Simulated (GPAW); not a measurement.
# A GW chain in GPAW: GeAs (P-1), part 2 of 2

Aim: the G0W0 gap of GeAs (P-1) on LDA, step by step.

GPAW 26.7.0; LDA and many-body steps on it, plane waves. Known limits of the many-body steps: not at the basis limit; no spin-orbit coupling; coarse k mesh.

So far. Step 3 (Bands along the symmetry lines): The gap is 0.438 eV, as in the run before at this level. Step 4 (Empty states on the mesh, 4×2×2 mesh, 682 bands): On this mesh the gap is 0.438 eV.

## (5) Screening and self-energy, 4×2×2 mesh, 312 bands, screening to 60 eV

Now the one-shot GW correction: screening in the RPA, then the self-energy of the levels asked for.

This step: G0W0 on LDA, plane waves, PAW.

The input, run.py:

```python
import json
import numpy as np
from gpaw.mpi import world
from gpaw.response.g0w0 import G0W0

gw = G0W0('full.gpw',
    filename='gw',
    kpts=[0, 3],
    bands=(25, 29),
    ecut=60,
    nbands=312,
    integrate_gamma='WS',
    ppa=True)
gw.calculate()
res = {mode: {k: v for k, v in r.items() if k != 'sigma_eskwn'}
       for mode, r in gw.all_results.items()}

if world.rank == 0:
    with open('result.json', 'w') as f:
        json.dump(res, f, default=lambda x: x.tolist())
```

Launch:

```
$ mpirun -n 4 gpaw python run.py
```

Numbers of over 12 decimals in the logs are rounded to 6 here.

The log of the run:

```text
Using integrator: PointIntegrator
FrequencyGridDescriptor(from 0.000+0.000j to 0.000+27.211j eV, 2 points)
Nonperiodic BCs:  [False False False]
Using integrator: PointIntegrator
FrequencyGridDescriptor(from 0.000+0.000j to 0.000+27.211j eV, 2 points)
Nonperiodic BCs:  [False False False]
  ___  _ _ _
 |   || | | |
 | | || | | |
 |__ ||_____|
 |___|

BZ k-points: Symmetries present (total): 2

  [... matrices ...]
16 k-points: 4 x 2 x 2 Monkhorst-Pack grid + [1/8,1/4,1/4]
12 k-points in the irreducible part of the Brillouin zone
       k-points in crystal coordinates                weights
   0:     0.00000000    0.00000000    0.00000000          1/16
   1:     0.00000000    0.00000000    0.50000000          1/16
   2:     0.00000000    0.50000000    0.00000000          1/16
   3:     0.00000000    0.50000000    0.50000000          1/16
   4:     0.25000000    0.00000000    0.00000000          2/16
   5:     0.25000000    0.00000000    0.50000000          2/16
   6:     0.25000000    0.50000000    0.00000000          2/16
   7:     0.25000000    0.50000000    0.50000000          2/16
   8:     0.50000000    0.00000000    0.00000000          1/16
   9:     0.50000000    0.00000000    0.50000000          1/16
          ...
  11:     0.50000000    0.50000000    0.50000000          1/16

Distributing spins, k-points and bands (1 x 2 x 4) over 4 processes
Number of blocks: 1

Quasi particle states:
k-points (IBZ indices): [0, 3]
Band range: (25, 29)
  [... matrices ...]
Computational parameters:
Plane wave cut-off: 60 eV
Number of bands: 312
Coulomb cutoff: None
Broadening: 0.1 eV

fxc modes: GW
Kernel: RPA
Using Godby-Needs plasmon-pole approximation:
  Fitting energy: i*E0, E0 = 1.000 Hartree
Summing all q:

Calculating screened Coulomb potential
No Coulomb truncation
FrequencyGridDescriptor(from 0.000+0.000j to 0.000+27.211j eV, 2 points)
Removing empty qpoint cache files...

Calculating chi0 body with:
    Ground state adapter containing:
    Number of spins: 1
    Number of kpoints: 16
    Number of irreducible kpoints: 12
    Number of completely occupied states: 27
    Number of partially occupied states: 27
    Occupied states memory: 16.957397 M / cpu

    Linear response parametrization:
    q_c: [0.0, 0.0, 0.0]
    Number of frequency points: 2
    Planewave cutoff: 60.0
    Number of bands: 312
    Number of planewaves: 317
    Broadening (eta): 1e-06
    comm.size: 4
    kncomm.size: 4
    blockcomm.size: 1

    Memory estimate of potentially large arrays:
        chi0_wGG: 3.066681 M / cpu
Integrating chi0 body.

Symmetries of q_c:
    Direct symmetries (Uq -> q): 2
    Indirect symmetries (TUq -> q): 0
In total 2 allowed symmetries.

  [... matrices ...]
12 groups of equivalent kpoints. 25.0% reduction.

Integral kind: response function
Integrating chi0 head and wings.

Symmetries of q_c:
    Direct symmetries (Uq -> q): 2
    Indirect symmetries (TUq -> q): 0
In total 2 allowed symmetries.

  [... matrices ...]
12 groups of equivalent kpoints. 25.0% reduction.

Integral kind: response function wings

Calculating chi0 body with:
    Ground state adapter containing:
    Number of spins: 1
    Number of kpoints: 16
    Number of irreducible kpoints: 12
    Number of completely occupied states: 27
    Number of partially occupied states: 27
    Occupied states memory: 16.957397 M / cpu

    Linear response parametrization:
[... the further q-points ...]

Results:
f:      Occupation numbers
eps:     KS-eigenvalues [eV]
vxc:     KS vxc [eV]
exx:     Exact exchange [eV]
sigma:   Self-energies [eV]
dsigma:  Self-energy derivatives
Z:       Renormalization factors
qp:      QP-energies [eV]

k-point 0 (0): (0.000, 0.000, 0.000)                GW
band       f     eps     vxc     exx   sigma  dsigma       Z      qp
                                                                   GW
  25   1.000   3.520 -14.604 -15.967   1.559  -0.285   0.778   3.673
  26   1.000   3.671 -14.650 -16.009   1.573  -0.284   0.779   3.837
  27   0.000   5.495 -12.722  -8.829  -3.109  -0.268   0.789   6.114
  28   0.000   5.901 -12.952  -8.772  -3.358  -0.268   0.788   6.549

k-point 1 (3): (0.000, 0.500, 0.500)                GW
band       f     eps     vxc     exx   sigma  dsigma       Z      qp
                                                                   GW
  25   1.000   4.292 -14.186 -15.108   1.181  -0.289   0.776   4.493
  26   1.000   4.704 -14.437 -14.908   0.831  -0.283   0.780   4.985
  27   0.000   5.142 -13.980  -9.938  -3.002  -0.265   0.790   5.964
  28   0.000   5.424 -13.939  -9.959  -2.994  -0.273   0.786   6.198
```

It took 4.5 min on 4 MPI ranks of Arm Neoverse V1, shared host; peak memory 2.6 GiB; 18 min of CPU time.

Numbers from this step:

```yaml
g0w0_gap_on_the_points_computed: 0.9791 eV
least_direct_g0w0_gap_on_the_computed_points: 0.9791 eV
z_at_the_valence_top: 0.7795
z_at_the_conduction_bottom: 0.7903
starting_gap_on_the_mesh: 0.4377 eV
k_of_the_valence_top: 0, 0.5, 0.5
k_of_the_conduction_bottom: 0, 0.5, 0.5
```

The gap on the mesh goes from 0.44 eV to 0.98 eV, a correction of +0.54 eV.

Limits: finite bands, cutoff and mesh; no spin-orbit coupling; coarse k mesh. v1 is the top filled band, c1 the lowest empty one. Levels before and after the correction, in eV, zero at the valence-band top of each column:

```
           conduction bottom  valence top
Kohn-Sham               0.44         0.00
     G0W0               0.98         0.00
```

```
                    level  energy (eV)
Kohn-Sham  (0 0.5 0.5) v2       -0.412
Kohn-Sham  (0 0.5 0.5) v1        0.000
Kohn-Sham  (0 0.5 0.5) c1        0.438
Kohn-Sham  (0 0.5 0.5) c2        0.719
     G0W0  (0 0.5 0.5) v2       -0.492
     G0W0  (0 0.5 0.5) v1        0.000
     G0W0  (0 0.5 0.5) c1        0.979
     G0W0  (0 0.5 0.5) c2        1.213
```

## (6) Where the time went

Times are wall times on 4 MPI ranks of Arm Neoverse V1, shared host, good to a factor of about two.

```
                          step     time  share  memory (GiB)
                  ground state    2 min    9 %           1.2
bands along the symmetry lines     94 s    7 %           1.4
      empty states on the mesh   13 min   62 %            15
     screening and self-energy  4.5 min   21 %           2.6
```

## (7) What came out

- LDA gap: 0.44 eV, direct
- G0W0 gap on the mesh: 0.98 eV
- GW settings: 4×2×2 mesh, 312 bands, screening to 60 eV, Godby-Needs plasmon pole
- known limits: not at the basis limit; no spin-orbit coupling; coarse k mesh

G0W0 moves the gap on the mesh from 0.44 eV to 0.98 eV (+0.54 eV), with Z of 0.78 and 0.79 at the edges. Only 2 of the mesh's irreducible points were corrected, so a valley elsewhere could overtake. The dearest step here is «empty states on the mesh». Bands and cutoff are finite, so the gap is not at the basis limit. The miss can reach some tenths of an eV and take either sign; the mesh is an error of its own. These stock PAW sets were not made for GW; the filled d or f shell of As and Ge lies in the frozen core, which bears on start and correction. In the G0W0 run levels were corrected at 2 k points alone, so a gap called «on the mesh» is the least over those, and an edge elsewhere would be missed. The 4×2×2 mesh is coarse for this cell, which bears on the long-range parts of exchange and screening. The many-body steps are scalar-relativistic: spin-orbit coupling is not in them.

[Paths, hosts, dates, memory and timing lines, banners, echoed tables and standing remarks are left out of the program output.]

[Logs are printed without paths, hosts, clocks, repeated set-up lines and the standing remarks that a program may print on its own settings, such as how far it seeks lower states.]

[Runs of the session that timed out or met a known fault of the program may be left out.]

[Hosts, paths, dates, database ids (printed as entryN), source tags and the programs' standing remarks are cut or masked in the printed files.]
